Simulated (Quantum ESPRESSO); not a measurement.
# LaN: band edges, effective masses and transport, part 4 of 7

How do electrons and holes move in LaN? Find the band edges, their curvature and the transport coefficients against doping.

Quantum ESPRESSO 7.5; DFT LDA, scalar-relativistic, plane waves, GBRV ultrasoft pseudopotentials.

So far, gap on the ground-state mesh (eV): step 2 (a first look on a coarse mesh) 1.60; step 3 (relaxing the structure) 1.18. The relaxed cell has a = 4.359, c = 3.550 Å (conventional setting).

### Step 5. Bands over the whole zone

A mesh of 14×14×16 points at fixed density shows where the extrema lie and feeds the interpolation.

nscf.in

```
&control
  verbosity = 'high'
   calculation = 'nscf'
   prefix = 'x'
   outdir = './tmp'
   pseudo_dir = './pseudo'
/
&system
  nbnd = 26
   ibrav = 0
   nat = 4
   ntyp = 2
   ecutwfc = 45.0
   ecutrho = 270.0
   occupations = 'fixed'
/
&electrons
  diago_full_acc = .true.
  diago_thr_init = 1.0d-9
   conv_thr = 1.0d-12
   mixing_beta = 0.7
   electron_maxstep = 100
/
ATOMIC_SPECIES
 La    138.9055  La.upf
 N      14.0070  N.upf
CELL_PARAMETERS angstrom
     4.359285143    0.000000000    0.000000000
     0.000000000    4.359285143    0.000000000
     0.000000000    0.000000000    3.550002378
ATOMIC_POSITIONS crystal
 La     0.500000000   0.000000000   0.284665399
 La     0.000000000   0.500000000   0.715334601
 N      0.500000000   0.500000000   0.000000000
 N      0.000000000   0.000000000   0.000000000
K_POINTS automatic
 14 14 16 0 0 0
```

On the command line:

```
OMP_NUM_THREADS=1 mpirun -n 4 pw.x -nk 4 -in nscf.in > nscf.out
```

Log:

```text
[banner, memory and clock lines left out]
Program PWSCF v.7.5

     Atomic positions and unit cell read from directory:
     ./tmp/x.save/

     Message from routine setup:
     using ibrav=0 with symmetry is DISCOURAGED, use correct ibrav instead

     G-vector sticks info

     bravais-lattice index     =            0
     lattice parameter (alat)  =       8.2379  a.u.
     unit-cell volume          =     455.2561 (a.u.)^3
     number of atoms/cell      =            4
     number of atomic types    =            2
     number of electrons       =        32.00
     number of Kohn-Sham states=           26
     kinetic-energy cutoff     =      45.0000  Ry
     charge density cutoff     =     270.0000  Ry
     Exchange-correlation= SLA  PZ   NOGX NOGC
                           (   1   1   0   0   0   0   0)

     celldm(1)=   8.237855  celldm(2)=   0.000000  celldm(3)=   0.000000
     celldm(4)=   0.000000  celldm(5)=   0.000000  celldm(6)=   0.000000

     crystal axes: (cart. coord. in units of alat)
               a(1) = (   1.000000   0.000000   0.000000 )
               a(2) = (   0.000000   1.000000   0.000000 )
               a(3) = (   0.000000   0.000000   0.814354 )

     reciprocal axes: (cart. coord. in units 2 pi/alat)
               b(1) = (  1.000000  0.000000  0.000000 )
               b(2) = (  0.000000  1.000000  0.000000 )
               b(3) = (  0.000000  0.000000  1.227967 )

     PseudoPot. # 1 for La read from file:
     ./pseudo/La.upf
     Pseudo is Ultrasoft + core correction, Zval = 11.0
     Using radial grid of  995 points,  8 beta functions with:
                l(1) =   0
                l(2) =   0
                l(3) =   1
                l(4) =   1
                l(5) =   2
                l(6) =   2
                l(7) =   3
                l(8) =   3
     Q(r) pseudized with  8 coefficients,  rinner =    1.700   1.700   1.700
                                                       1.700   1.700   1.700
                                                       1.700

     PseudoPot. # 2 for N  read from file:
     ./pseudo/N.upf
     Pseudo is Ultrasoft + core correction, Zval =  5.0
     Using radial grid of  729 points,  4 beta functions with:
                l(1) =   0
                l(2) =   0
                l(3) =   1
                l(4) =   1
     Q(r) pseudized with  8 coefficients,  rinner =    0.900   0.900   0.900

     atomic species   valence    mass     pseudopotential
     La               11.00   138.90550     La( 1.00)
     N                 5.00    14.00700     N ( 1.00)

     16 Sym. Ops., with inversion, found ( 8 have fractional translation)

   Cartesian axes

     site n.     atom                  positions (alat units)
         1        La     tau(   1) = (   0.5000000   0.0000000   0.2318185  )
         2        La     tau(   2) = (   0.0000000   0.5000000   0.5825358  )
         3        N      tau(   3) = (   0.5000000   0.5000000   0.0000000  )
         4        N      tau(   4) = (   0.0000000   0.0000000   0.0000000  )

   Crystallographic axes

     site n.     atom                  positions (cryst. coord.)
         1        La     tau(   1) = (  0.5000000  0.0000000  0.2846654  )
         2        La     tau(   2) = (  0.0000000  0.5000000  0.7153346  )
         3        N      tau(   3) = (  0.5000000  0.5000000  0.0000000  )
         4        N      tau(   4) = (  0.0000000  0.0000000  0.0000000  )

     number of k points=   324
                       cart. coord. in units 2pi/alat
        k(    1) = (   0.0000000   0.0000000   0.0000000), wk =   0.0006378
        k(    2) = (   0.0000000   0.0000000   0.0767479), wk =   0.0012755
        k(    3) = (   0.0000000   0.0000000   0.1534959), wk =   0.0012755
        k(    4) = (   0.0000000   0.0000000   0.2302438), wk =   0.0012755
        k(    5) = (   0.0000000   0.0000000   0.3069917), wk =   0.0012755
        k(    6) = (   0.0000000   0.0000000   0.3837396), wk =   0.0012755
        [...]

                       cryst. coord.
        k(    1) = (   0.0000000   0.0000000   0.0000000), wk =   0.0006378
        k(    2) = (   0.0000000   0.0000000   0.0625000), wk =   0.0012755
        k(    3) = (   0.0000000   0.0000000   0.1250000), wk =   0.0012755
        k(    4) = (   0.0000000   0.0000000   0.1875000), wk =   0.0012755
        k(    5) = (   0.0000000   0.0000000   0.2500000), wk =   0.0012755
        k(    6) = (   0.0000000   0.0000000   0.3125000), wk =   0.0012755
        [...]

     Dense  grid:    34155 G-vectors     FFT dimensions: (  48,  48,  36)

     Smooth grid:    18601 G-vectors     FFT dimensions: (  36,  36,  30)

     Dynamical RAM for                 wfc:       0.92 MB

     Dynamical RAM for     wfc (w. buffer):       0.92 MB

     Dynamical RAM for           str. fact:       1.04 MB

     Dynamical RAM for           local pot:       0.00 MB

     Dynamical RAM for          nlocal pot:       2.83 MB

     Dynamical RAM for                qrad:       6.33 MB

     Dynamical RAM for          rho,v,vnew:       3.46 MB

     Dynamical RAM for           G-vectors:       2.10 MB

     Dynamical RAM for          h,s,v(r/c):       0.12 MB

     Dynamical RAM for          <psi|beta>:       0.03 MB

     Dynamical RAM for                 psi:       1.84 MB

     Dynamical RAM for                hpsi:       1.84 MB

     Dynamical RAM for                spsi:       1.84 MB

     Dynamical RAM for      wfcinit/wfcrot:       1.86 MB

     Dynamical RAM for           addusdens:      72.96 MB

     Check: negative core charge=   -0.000002

     The potential is recalculated from file :
     ./tmp/x.save/charge-density

     negative rho (up, down):  1.027E-01 0.000E+00
     Starting wfcs are   48 randomized atomic wfcs

     Band Structure Calculation
     Davidson diagonalization with overlap

     Computing kpt #:     1  of    81 on this pool

     Computing kpt #:     2  of    81 on this pool

     Computing kpt #:     3  of    81 on this pool

     Computing kpt #:     4  of    81 on this pool

     Computing kpt #:     5  of    81 on this pool

     Computing kpt #:     6  of    81 on this pool

     Computing kpt #:     7  of    81 on this pool

     Computing kpt #:     8  of    81 on this pool

     Computing kpt #:     9  of    81 on this pool

     Computing kpt #:    10  of    81 on this pool

     Computing kpt #:    11  of    81 on this pool

     Computing kpt #:    12  of    81 on this pool

     Computing kpt #:    13  of    81 on this pool
     c_bands:  1 eigenvalues not converged

     Computing kpt #:    14  of    81 on this pool
     c_bands:  1 eigenvalues not converged

     Computing kpt #:    15  of    81 on this pool
     c_bands:  1 eigenvalues not converged

     Computing kpt #:    16  of    81 on this pool

[...]
c_bands:  1 eigenvalues not converged

[...]
c_bands:  1 eigenvalues not converged

[...]
c_bands:  1 eigenvalues not converged

[...]
c_bands:  1 eigenvalues not converged

[...]
c_bands:  1 eigenvalues not converged

[...]
c_bands:  1 eigenvalues not converged

[...]
c_bands:  1 eigenvalues not converged

[...]
c_bands:  1 eigenvalues not converged

[...]
c_bands:  1 eigenvalues not converged

[...]
c_bands:  1 eigenvalues not converged

[...]
c_bands:  1 eigenvalues not converged

[...]
c_bands:  1 eigenvalues not converged

[...]
c_bands:  1 eigenvalues not converged

[...]
c_bands:  2 eigenvalues not converged

[...]
c_bands:  1 eigenvalues not converged

[...]
c_bands:  1 eigenvalues not converged

[...]
c_bands:  1 eigenvalues not converged

[...]
c_bands:  1 eigenvalues not converged

[...]
c_bands:  1 eigenvalues not converged

[...]
c_bands:  1 eigenvalues not converged

[...]
Computing kpt #:    74  of    81 on this pool

     Computing kpt #:    75  of    81 on this pool

     Computing kpt #:    76  of    81 on this pool

     Computing kpt #:    77  of    81 on this pool

     Computing kpt #:    78  of    81 on this pool

     Computing kpt #:    79  of    81 on this pool

     Computing kpt #:    80  of    81 on this pool
     c_bands:  1 eigenvalues not converged

     Computing kpt #:    81  of    81 on this pool

     ethr =  1.00E-09,  avg # of iterations = 72.3

     End of band structure calculation

          k = 0.0000 0.0000 0.0000 (  2303 PWs)   bands (ev):

   -18.1688 -17.5877  -2.5529  -2.5529  -2.0334  -0.9432  -0.9432  -0.7334
     1.0012   1.9224  10.1705  12.0534  12.0534  12.1285  13.0498  13.0498
    14.4836  15.5998  15.8353  16.3885  16.8034  16.8034  16.9837  17.1036
    17.1077  17.1077

          k = 0.0000 0.0000 0.0767 (  2311 PWs)   bands (ev):

   -18.1592 -17.5879  -2.5344  -2.5344  -2.0896  -0.9520  -0.9520  -0.8057
     1.0129   1.9772  10.2160  11.9776  11.9776  11.9902  13.0177  13.0177
    14.5119  15.6887  15.9573  16.2325  16.8305  16.8305  17.0880  17.1250
    17.1250  17.2205

          k = 0.0000 0.0000 0.1535 (  2327 PWs)   bands (ev):

   -18.1312 -17.5892  -2.4799  -2.4799  -2.2442  -1.0002  -0.9789  -0.9789
     1.0467   2.1210  10.3232  11.6404  11.7844  11.7844  12.9092  12.9092
    14.5956  15.7616  16.2505  16.2893  16.9076  16.9076  17.0415  17.1738
    17.1738  17.5867

          k = 0.0000 0.0000 0.2302 (  2334 PWs)   bands (ev):

   -18.0871 -17.5930  -2.4616  -2.3922  -2.3922  -1.2676  -1.0255  -1.0255
     1.0983   2.3119  10.4208  11.1969  11.5400  11.5400  12.7175  12.7175
    14.7312  15.7707  16.5817  16.7125  16.9648  17.0189  17.0189  17.2477
    17.2477  17.7541

     [... levels at further points cut ...]
          k =-0.5000-0.5000-0.6140 (  2328 PWs)   bands (ev):

   -17.7088 -17.7088  -2.7898  -2.7898  -2.4379  -2.4379  -2.1449  -2.1449
     3.6872   3.6872  11.6978  11.6978  12.0206  12.0206  12.0973  12.0973
    16.1624  16.1624  16.2831  16.2831  16.9883  16.9883  17.2041  17.2041
    17.6095  17.6095

     highest occupied, lowest unoccupied level (ev):    13.3108   14.4836

     XML data file, pseudopotentials, collected wavefunctions
```

Wall time 65 s (4 MPI ranks of Intel Xeon Platinum 8488C (Sapphire Rapids), shared host); peak memory 0.13 GiB.

Numbers from this step:

```
gap on the band mesh : 1.173 eV
```

(Continued in part 5 of 7.)

[Launcher and loader lines and one remark on files are left out of these logs.]

[Logs are printed without paths, hosts, clocks, repeated set-up lines and the standing remarks that a program may print on its own settings, such as how far it seeks lower states.]

[Hosts, paths, dates, database ids (printed as entryN), source tags and the programs' standing remarks are cut or masked in the printed files.]
